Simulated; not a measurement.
## A hole started on one O atom in CaMoO4 (I4_1/a)

Question: is an added hole in CaMoO4 (I4_1/a) a free carrier or a small polaron? The trial puts it on one O atom. The model is a cell of 144 host atoms; several levels of theory are compared, with their cost.

Calculated with an electronic-structure code; plane-wave PAW DFT, PBE0 form with 0.245 exact exchange; relaxation of all atoms of a supercell at fixed charge in a uniform background.

Most raw output is cut from this account.

In doubt: the hybrid run may have settled on a false gap or state (step 2), so the values of those runs are not to be relied on.

## (1) The starting structure

The cell holds 144 atoms: 24 Ca, 24 Mo and 96 O. Cell: a = 13.490 Å, b = 13.490 Å, c = 20.236 Å, α = 134.6°, β = 134.6°, γ = 66.1°. It derives from CaMoO4 (space group I4_1/a). Nearest the centre at fractional (0.538, 0.592, 0.530): O129 at 0.01 Å, Mo52 at 1.92 Å, Ca133 at 2.43 Å, Ca86 at 2.46 Å, O137 at 2.75 Å, O89 at 2.76 Å, O54 at 2.85 Å, O19 at 2.86 Å. The cell carries charge +1.

The host's dielectric constants go in as inputs: (4.06, 4.06, 4.11) for the electrons alone, (12.77, 12.77, 10.32) with the ions, computed on the host (DFPT, PBEsol).

The cell's shortest repeat is 12.4 Å.

The centre named in tables marks the trial (one O atom), and distances without another origin count from it. The distances above are those of the displaced start.

## (2) Relaxation with the hole, PBE0 (α = 0.245)

A share of exact exchange removes much of the self-interaction that would spread the carrier over the cell. Its share α is set to 1/ε∞ of the host. A carrier doesn't trap itself from the perfect lattice, where equivalent sites compete, so the atoms around the trial site start displaced and the spin starts there. The total moment is locked to that of one carrier.

Input file qp1_M1_trap.hrelax/input.yaml:

```yaml
crystal:
  lattice:
    - [-5.20533097, 5.20533097, 11.30497496]
    - [5.20533097, -5.20533097, 11.30497496]
    - [7.80799646, 7.80799646, -16.95746244]
  atoms:
    - { symbol: Ca, position: [0.25, 0.25, 0.0] }
    - { symbol: Ca, position: [0.125, 0.375, 0.166667] }
[... 1 atom line left out ...]
    - { symbol: Mo, position: [0.375, 0.125, 0.166667] }
[... 1 atom line left out ...]
    - { symbol: O, position: [0.408119, 0.203716, 0.298286] }
[... 4 atom lines left out ...]
    - { symbol: O, position: [0.296284, 0.243713, 0.136269] }
    - { symbol: O, position: [0.466881, 0.421284, 0.201714] }
    - { symbol: Ca, position: [0.25, 0.25, 0.333333] }
[... 5 atom lines left out ...]
    - { symbol: O, position: [0.256287, 0.46069, 0.368381] }
    - { symbol: O, position: [0.33569, 0.033119, 0.636269] }
[... 3 atom lines left out ...]
    - { symbol: O, position: [0.466881, 0.421284, 0.535047] }
[... 17 atom lines left out ...]
    - { symbol: O, position: [0.408119, 0.703716, 0.298286] }
[... 1 atom line left out ...]
    - { symbol: O, position: [0.33569, 0.533119, 0.302935] }
    - { symbol: O, position: [0.03931, 0.591881, 0.197065] }
[... 3 atom lines left out ...]
    - { symbol: Ca, position: [0.25, 0.75, 0.333333] }
[... 2 atom lines left out ...]
    - { symbol: Mo, position: [0.361095, 0.627713, 0.497374] }
[... 1 atom line left out ...]
    - { symbol: O, position: [0.408119, 0.703716, 0.631619] }
[... 1 atom line left out ...]
    - { symbol: O, position: [0.33569, 0.533119, 0.636269] }
[... 1 atom line left out ...]
    - { symbol: O, position: [0.118713, 0.66431, 0.464953] }
    - { symbol: O, position: [0.296284, 0.743713, 0.469602] }
    - { symbol: O, position: [0.466881, 0.921284, 0.535047] }
[... 2 atom lines left out ...]
    - { symbol: Mo, position: [0.0, 0.5, 0.666667] }
[... 21 atom lines left out ...]
    - { symbol: Ca, position: [0.75, 0.25, 0.333333] }
    - { symbol: Ca, position: [0.625, 0.375, 0.5] }
[... 2 atom lines left out ...]
    - { symbol: O, position: [0.578716, 0.381287, 0.363731] }
[... 1 atom line left out ...]
    - { symbol: O, position: [0.756287, 0.46069, 0.368381] }
[... 2 atom lines left out ...]
    - { symbol: O, position: [0.618713, 0.16431, 0.464953] }
    - { symbol: O, position: [0.796284, 0.243713, 0.469602] }
[... 3 atom lines left out ...]
    - { symbol: Mo, position: [0.5, 0.0, 0.666667] }
[... 3 atom lines left out ...]
    - { symbol: O, position: [0.756287, 0.46069, 0.701714] }
    - { symbol: O, position: [0.83569, 0.033119, 0.969602] }
    - { symbol: O, position: [0.53931, 0.091881, 0.863731] }
[... 16 atom lines left out ...]
    - { symbol: Ca, position: [0.625, 0.875, 0.5] }
    - { symbol: Mo, position: [0.5, 0.5, 0.333333] }
[... 2 atom lines left out ...]
    - { symbol: O, position: [0.908119, 0.703716, 0.631619] }
[... 1 atom line left out ...]
    - { symbol: O, position: [0.83569, 0.533119, 0.636269] }
    - { symbol: O, position: [0.53931, 0.591881, 0.530398], spin: 1.0 }
    - { symbol: O, position: [0.618713, 0.66431, 0.464953] }
[... 2 atom lines left out ...]
    - { symbol: Ca, position: [0.75, 0.75, 0.666667] }
    - { symbol: Ca, position: [0.625, 0.875, 0.833333] }
    - { symbol: Mo, position: [0.5, 0.5, 0.666667] }
    - { symbol: Mo, position: [0.875, 0.625, 0.833333] }
    - { symbol: O, position: [0.578716, 0.881287, 0.697065] }
[... 1 atom line left out ...]
    - { symbol: O, position: [0.756287, 0.96069, 0.701714] }
[... 2 atom lines left out ...]
    - { symbol: O, position: [0.618713, 0.66431, 0.798286] }
    - { symbol: O, position: [0.796284, 0.743713, 0.802935] }
    - { symbol: O, position: [0.966881, 0.921284, 0.868381] }
  host:
    repeats: [2, 2, 3]
    atoms:
      - { symbol: Ca, position: [0.5, 0.5, 0.0] }
      - { symbol: Ca, position: [0.25, 0.75, 0.5] }
      # ... 10 more atoms of the perfect host
total_charge: 1
basis:
  ecutwfc: 420
  xc_grid: 2
hamiltonian:
  xc: { preset: pbe0, exx: 0.245 }
kpoints:
  mp_grid: { grid: [1, 1, 1] }
magnetization:
  spin_polarized: true
  initial_magnetization: 1
  spin_locking: { lock_magnetization: hard }
scf:
  occupations: { method: fixed }
  max_iter: 100
output:
  forces: true
  charged_corrections:
    epsilon: [4.06, 4.06, 4.11]
    static_epsilon: [12.77, 12.77, 10.32]
    defect_position: [0.538454, 0.592393, 0.530458]
relax:
  f_tol: 0.03
  max_steps: 45
  random_displacement: { amplitude: 0.02, seed: 7686 }
checkpoint:
  write: "../qp1_M1_trap.hrelax.run"
  compress: false
  write_wavefunctions: true
  write_every: 100000
```

Command:

```console
$ dft run input.yaml --threads 32 --pin off --max-ram 84787MiB --backend cuda --events-out ev --progress --plain --runs-dir out --max-vram 78GiB
```

Elapsed: 5.5 min, on 1 × NVIDIA GB200 with 32 threads of Arm Neoverse V2, shared host; peak memory 4.1 GiB; 13 min of CPU time.

The steps of the relaxation:

| step | energy less that of the first step (eV) | largest force component (eV/Å) |
| --- | --- | --- |
| 1 | 0.0000 | 1.8019 |
| 2 | -1.4039 | 0.8100 |
| 3 | -1.6669 | 0.2544 |
| 4 | -1.7004 | 0.1174 |
| 5 | -1.6989 | 0.2519 |
| 6 | -1.7267 | 0.0539 |
| 7 | -1.7347 | 0.0889 |
| 8 | -1.7389 | 0.0458 |
| 9 | -1.7413 | 0.0568 |
| 10 | -1.7422 | 0.0366 |
| 11 | -1.7426 | 0.0169 |

Relaxation step 5 was tried and not accepted.

The atoms that moved most (Å, from the sites as typed, ahead of the random displacement):

| atom | dx | dy | dz | length |
| --- | --- | --- | --- | --- |
| O44 | 0.159 | 0.265 | -0.141 | 0.339 |
| Mo52 | -0.076 | -0.037 | 0.144 | 0.167 |
| O59 | 0.017 | -0.150 | -0.054 | 0.160 |
| O54 | -0.092 | -0.073 | 0.103 | 0.157 |
| Ca86 | -0.062 | 0.082 | -0.046 | 0.113 |
| O137 | -0.069 | -0.078 | -0.023 | 0.107 |
| Ca133 | 0.023 | 0.074 | 0.069 | 0.104 |
| O89 | 0.064 | 0.075 | 0.028 | 0.103 |

The moves above count from the input, in which the atoms at the trial site were already displaced.

Neighbours of the ideal centre at the end:

| atom | distance (Å) |
| --- | --- |
| O129 | 0.078 |
| Mo52 | 1.838 |
| Ca133 | 2.529 |
| O44 | 2.537 |
| Ca86 | 2.567 |
| O137 | 2.674 |
| O89 | 2.710 |
| O54 | 2.730 |

Largest moments: 0.67 μB on O129, 0.13 μB on O44 and 0.05 μB on O54. The sizes of the moments in the atoms' spheres add to about 1.0 μB, shared by 2.1 atoms in effect, 98 % of it within 3.2 Å of the largest: the carrier is localised at or next to the trial site.

## (3) The states that it is compared with

Its energy has a meaning only beside the cell without the carrier and the carrier left in the undistorted cell, under the same functional.

Times on 1 × NVIDIA GB200 with 32 threads of Arm Neoverse V2, shared host:

| charge | start | kind | largest moment on one atom (μB) | time |
| --- | --- | --- | --- | --- |
| 0 | ideal sites | relaxation | - | 45 s |
| +1 | the relaxed neutral cell | single point, state in doubt | 0.02 | 78 s |

Distances from O129, which holds the largest moment, without and with the hole:

| atom | without (Å) | with (Å) | change (Å) |
| --- | --- | --- | --- |
| Mo52 | 1.76 | 1.91 | 0.15 |
| Ca133 | 2.43 | 2.49 | 0.06 |
| Ca86 | 2.46 | 2.52 | 0.06 |
| O44 | 2.88 | 2.55 | -0.33 |

Among the unlike neighbours of O129, the distance changes most, or as much as any, to Mo52, from 1.76 to 1.91 Å.

## (4) States in the gap, PBE0 (α = 0.245)

A single point on the relaxed atoms asks for the levels and how far each is spread.

Input file qp1_M1_trap.hyb/input.yaml:

```yaml
crystal:
  checkpoint: "../qp1_M1_trap.hrelax.run"
  host: checkpoint
total_charge: 1
basis:
  ecutwfc: 420
  xc_grid: 2
hamiltonian:
  xc: { preset: pbe0, exx: 0.245 }
kpoints:
  mp_grid: { grid: [1, 1, 1] }
magnetization:
  spin_polarized: true
  initial_magnetization: 1
  spin_locking: { lock_magnetization: hard }
scf:
  occupations: { method: fixed }
  max_iter: 100
output:
  forces: true
  charged_corrections:
    epsilon: [4.06, 4.06, 4.11]
    static_epsilon: [12.77, 12.77, 10.32]
    defect_position: [0.538454, 0.592393, 0.530458]
  eigenvalues: true
  eigenstates: { localisation: true }
  efg: {}
checkpoint:
  read: "../qp1_M1_trap.hrelax.run"
  write: "../qp1_M1_trap.hyb.run"
  compress: false
  write_wavefunctions: true
  write_every: 100000
```

Wall time 36 s (1 × NVIDIA GB200 with 32 threads); peak memory 4.2 GiB; 4.7 min of CPU time.

From eigenstates.tsv, first k-point; energies on the run's zero. The participation number counts the atoms that a state is spread over, of 144; bands count from 0.

| spin | band | energy (eV) | occupation | participation | largest share on | share |
| --- | --- | --- | --- | --- | --- | --- |
| down | 569 | 5.593 | 1.00 | 47.2 | O21 | 0.06 |
| down | 570 | 5.604 | 1.00 | 58.4 | O68 | 0.04 |
| down | 571 | 5.608 | 1.00 | 59.0 | O127 | 0.04 |
| down | 572 | 5.631 | 1.00 | 59.6 | O82 | 0.04 |
| down | 573 | 5.739 | 1.00 | 53.4 | O57 | 0.03 |
| down | 574 | 5.749 | 1.00 | 57.5 | O66 | 0.03 |
| down | 575 | 7.856 | 0.00 | 2.5 | O129 | 0.62 |
| down | 576 | 11.163 | 0.00 | 3.8 | Mo52 | 0.49 |
| down | 577 | 11.501 | 0.00 | 7.4 | Mo52 | 0.28 |
| down | 578 | 11.575 | 0.00 | 46.6 | Mo52 | 0.07 |
| down | 579 | 11.692 | 0.00 | 8.8 | Mo123 | 0.30 |
| up | 570 | 5.592 | 1.00 | 48.3 | O21 | 0.06 |
| up | 571 | 5.601 | 1.00 | 56.9 | O68 | 0.04 |
| up | 572 | 5.605 | 1.00 | 58.1 | O127 | 0.04 |
| up | 573 | 5.630 | 1.00 | 59.0 | O82 | 0.04 |
| up | 574 | 5.740 | 1.00 | 51.2 | O116 | 0.03 |
| up | 575 | 5.746 | 1.00 | 54.4 | O66 | 0.03 |
| up | 576 | 11.132 | 0.00 | 3.6 | Mo52 | 0.50 |
| up | 577 | 11.391 | 0.00 | 3.8 | Mo52 | 0.48 |
| up | 578 | 11.554 | 0.00 | 31.4 | Mo123 | 0.13 |
| up | 579 | 11.667 | 0.00 | 8.6 | Mo123 | 0.32 |
| up | 580 | 11.794 | 0.00 | 19.1 | Mo123 | 0.15 |

Under PBE0 form with 0.245 exact exchange at the zone centre alone, the highest filled state is spin down, spread over 57 of 144 atoms, and the lowest empty one, 2.11 eV above it, is spin down, spread over 2 of 144 atoms.

The largest moments in the atoms' spheres: O129 0.67, O44 0.13, O54 0.05, O89 0.04, Mo52 -0.02, O143 0.01 μB.

Isotropic hyperfine couplings from the contact spin densities (Fermi contact term with core polarisation, no dipolar part), the largest:

| atom | isotope | distance from the centre (Å) | contact spin density (e/Å³) | A (MHz) |
| --- | --- | --- | --- | --- |
| O129 | 17O | 0.08 | 0.463 | -41.6 |
| Mo52 | 95Mo | 1.84 | -0.577 | 25.0 |
| O44 | 17O | 2.54 | 0.193 | -17.4 |
| Mo123 | 95Mo | 2.85 | -0.170 | 7.4 |
| O89 | 17O | 2.71 | 0.0617 | -5.5 |
| O54 | 17O | 2.73 | 0.0482 | -4.3 |
| O143 | 17O | 3.05 | 0.0384 | -3.4 |
| Mo99 | 95Mo | 4.06 | 0.0290 | -1.3 |
| Ca86 | 43Ca | 2.57 | -0.0280 | 1.2 |
| O12 | 17O | 4.59 | -0.0138 | 1.2 |

## (5) Placing the level against the band edges

A charged cell interacts with its images and has another zero of potential than the host, so place-levels corrects and aligns it with a run of the defect-free crystal.

Input file levels.hyb.yaml:

```yaml
host:
  run: host.hyb.run
states: [qp1_M1_trap.hyb.run, q0_ideal.hyb.run]
geometry_from:
  qp1_M1_trap.hyb.run: qp1_M1_trap.hrelax.run
  q0_ideal.hyb.run: q0_ideal.hrelax.run
  host.hyb.run: host.hrelax.run
chemical_potentials: {}
```

Command:

```console
$ dft place-levels levels.hyb.yaml -- --threads 32 --pin off --max-ram 84787MiB
```

Wall time 0.19 s (32 threads).

Counted from the neutral cell, this state lies 0.52 eV below a free hole at the valence top.

## (6) Koopmans check

With the atoms held, the hole is filled again. If the energy is linear in the filling of the trapped state, its one-particle level equals the difference of the two total energies; the miss tells whether the cure for self-interaction is too weak or too strong.

Input file vertical.hyb.yaml:

```yaml
host:
  run: host.hyb.run
states: [qp1_M1_trap.hyb.run, q0_ideal.hyb.run]
geometry_from:
  qp1_M1_trap.hyb.run: qp1_M1_trap.hrelax.run
  q0_ideal.hyb.run: q0_ideal.hrelax.run
  host.hyb.run: host.hrelax.run
  qp1_M1_trap.hyb.at_q0.run: qp1_M1_trap.hrelax.run
chemical_potentials: {}
epsilon: [4.06, 4.06, 4.11]
static_epsilon: [12.77, 12.77, 10.32]
vertical:
  - { from: qp1_M1_trap.hyb.run, to: qp1_M1_trap.hyb.at_q0.run, alignment: { sites: { defect_position: [0.538454, 0.592393, 0.530458] } } }
```

Command:

```console
$ dft place-levels vertical.hyb.yaml -- --threads 32 --pin off --max-ram 84787MiB
```

Wall time 0.33 s (32 threads).

For the trial state:

| vertical level from total energies (eV) | its correction (eV) | one-particle level at charge +1 (eV) | at charge 0 (eV) |
| --- | --- | --- | --- |
| 1.80 | 0.14 | 1.84 | 1.70 |

All above the valence top and corrected for the images. The level at charge +1 misses the vertical level by 0.05 eV, less than the image corrections that enter it (-0.28 eV on the one-particle level, 0.14 eV on the vertical one), so the test is rough.

## (7) Relaxing again with PBEsol

As a control, the same structure relaxes without exact exchange or U. The start is the structure of PBE0 (α = 0.245).

Input file qp1_M1_trap.semirelax/input.yaml:

```yaml
crystal:
  checkpoint: "../qp1_M1_trap.hrelax.run"
  host: checkpoint
total_charge: 1
basis:
  ecutwfc: 420
  xc_grid: 2
hamiltonian:
  xc: pbesol
kpoints:
  mp_grid: { grid: [1, 1, 1] }
magnetization:
  spin_polarized: true
  initial_magnetization: 1
  spin_locking: { lock_magnetization: hard }
scf:
  occupations: { method: fermi_dirac, width: 0.01 }
  max_iter: 100
output:
  forces: true
  charged_corrections:
    epsilon: [4.06, 4.06, 4.11]
    static_epsilon: [12.77, 12.77, 10.32]
    defect_position: [0.538454, 0.592393, 0.530458]
relax:
  f_tol: 0.02
  max_steps: 60
  escape_saddle: false
checkpoint:
  read: "../qp1_M1_trap.hrelax.run"
  write: "../qp1_M1_trap.semirelax.run"
  compress: false
  write_wavefunctions: true
  write_every: 100000
```

Command:

```console
$ dft run input.yaml --threads 32 --pin off --max-ram 84787MiB --backend cuda --events-out ev --progress --plain --runs-dir out --max-vram 78GiB
```

It took 14 s on 1 × NVIDIA GB200 with 32 threads; peak memory 3.2 GiB.

The relaxation took 6 steps and gained 1.07 eV, a gain that holds the host's own adjustment to the other functional too.

From the single point at the end of this step. The sizes of the moments in the atoms' spheres add to about 1.0 μB, shared by more than 30 atoms in effect: the carrier has spread out.

No level is given here: the program refused to align this charged cell with the host.

## (8) Atoms held, PBE0 (α = 0.15)

With the atoms held, the share of exact exchange is changed, to see how the carrier and its level follow it.

Input file qp1_M1_trap.hyb2/input.yaml:

```yaml
crystal:
  checkpoint: "../qp1_M1_trap.hrelax.run"
  host: checkpoint
total_charge: 1
basis:
  ecutwfc: 420
  xc_grid: 2
hamiltonian:
  xc: { preset: pbe0, exx: 0.15 }
kpoints:
  mp_grid: { grid: [1, 1, 1] }
magnetization:
  spin_polarized: true
  initial_magnetization: 1
  spin_locking: { lock_magnetization: hard }
scf:
  occupations: { method: fixed }
  max_iter: 100
output:
  forces: true
  charged_corrections:
    epsilon: [4.06, 4.06, 4.11]
    static_epsilon: [12.77, 12.77, 10.32]
    defect_position: [0.538454, 0.592393, 0.530458]
  eigenvalues: true
  eigenstates: { localisation: true }
  efg: {}
checkpoint:
  read: "../qp1_M1_trap.hrelax.run"
  write: "../qp1_M1_trap.hyb2.run"
  compress: false
  write_wavefunctions: true
  write_every: 100000
```

The job ended after 48 s (1 × NVIDIA GB200 with 32 threads; peak memory 4.2 GiB; 4.7 min of CPU time).

Largest moments: 0.60 μB on O129, 0.14 μB on O44 and 0.05 μB on O89. The sizes of the moments in the atoms' spheres add to about 1.0 μB, shared by 2.5 atoms in effect, 95 % of it within 3.2 Å of the largest: the carrier is localised at or next to the trial site.

No level is given here: it was not placed, or its alignment, its sampling or the host's magnetic order did not stand the tests.

## (9) All levels of theory side by side

| level of theory | atoms | gap (eV) | atoms that share the moment | localised | energy against the free hole (eV) | Koopmans miss (eV) | time for the trial state |
| --- | --- | --- | --- | --- | --- | --- | --- |
| PBE0 (α = 0.245) † | relaxed | 5.77 | 2.1 | yes | -0.52 | 0.05 | 6.1 min |
| PBEsol | relaxed | - | more than 30 | no | - | - | 22 s |
| PBE0 (α = 0.15) † | held | - | 2.5 | yes | - | - | 48 s |

† Here the hybrid relaxation or its single point carries a warning about the state that it reached (a narrow gap in its semilocal warm-up or between frontier levels), so a lower state with the carrier may exist.

## (10) Outcome

```
carrier localised (PBEsol)                            : no
state found, lowest state in doubt (PBE0 (α = 0.245)) : localised
```

What this shows: With PBE0 (α = 0.245) the hole is localised, mostly on O129, and lies 0.52 eV below the free carrier: a stable small polaron at this level. The hybrid relaxation or its single point carries a warning about the state that it reached (a narrow gap in its semilocal warm-up or between frontier levels), so a lower state with the carrier may exist; the numbers describe the state found. Among the unlike neighbours of O129, the distance changes most, or as much as any, to Mo52, from 1.76 to 1.91 Å (PBE0 (α = 0.245)). The answer hangs on the method: localised after relaxing with PBE0 (α = 0.245), spread with PBEsol. Semilocal functionals favour spread carriers, so their answer alone decides nothing. PBE0 (α = 0.245) meets the Koopmans condition for the level at charge +1 within 0.05 eV, which is inside the error of levels at one k-point in a cell of this size. A relaxation step took 30 s with PBE0 (α = 0.245) and 2.4 s with PBEsol. The point with the carrier in the undistorted cell ran without the search for lower states. One trial site was relaxed, so another site or form can lie lower. What this leaves open: sampling at the zone centre alone can move energies of charged and open-shell states by tenths of an eV or more in cells of this size.

[Logs are printed without paths, hosts, clocks, repeated set-up lines and the standing remarks that a program may print on its own settings, such as how far it seeks lower states.]

[Hosts, paths, dates, database ids (printed as entryN), source tags and the programs' standing remarks are cut or masked in the printed files.]

[For some hosts the program warned that the k-mesh of the response run may be too coarse for force constants and the static dielectric constant; such warnings are not shown here.]
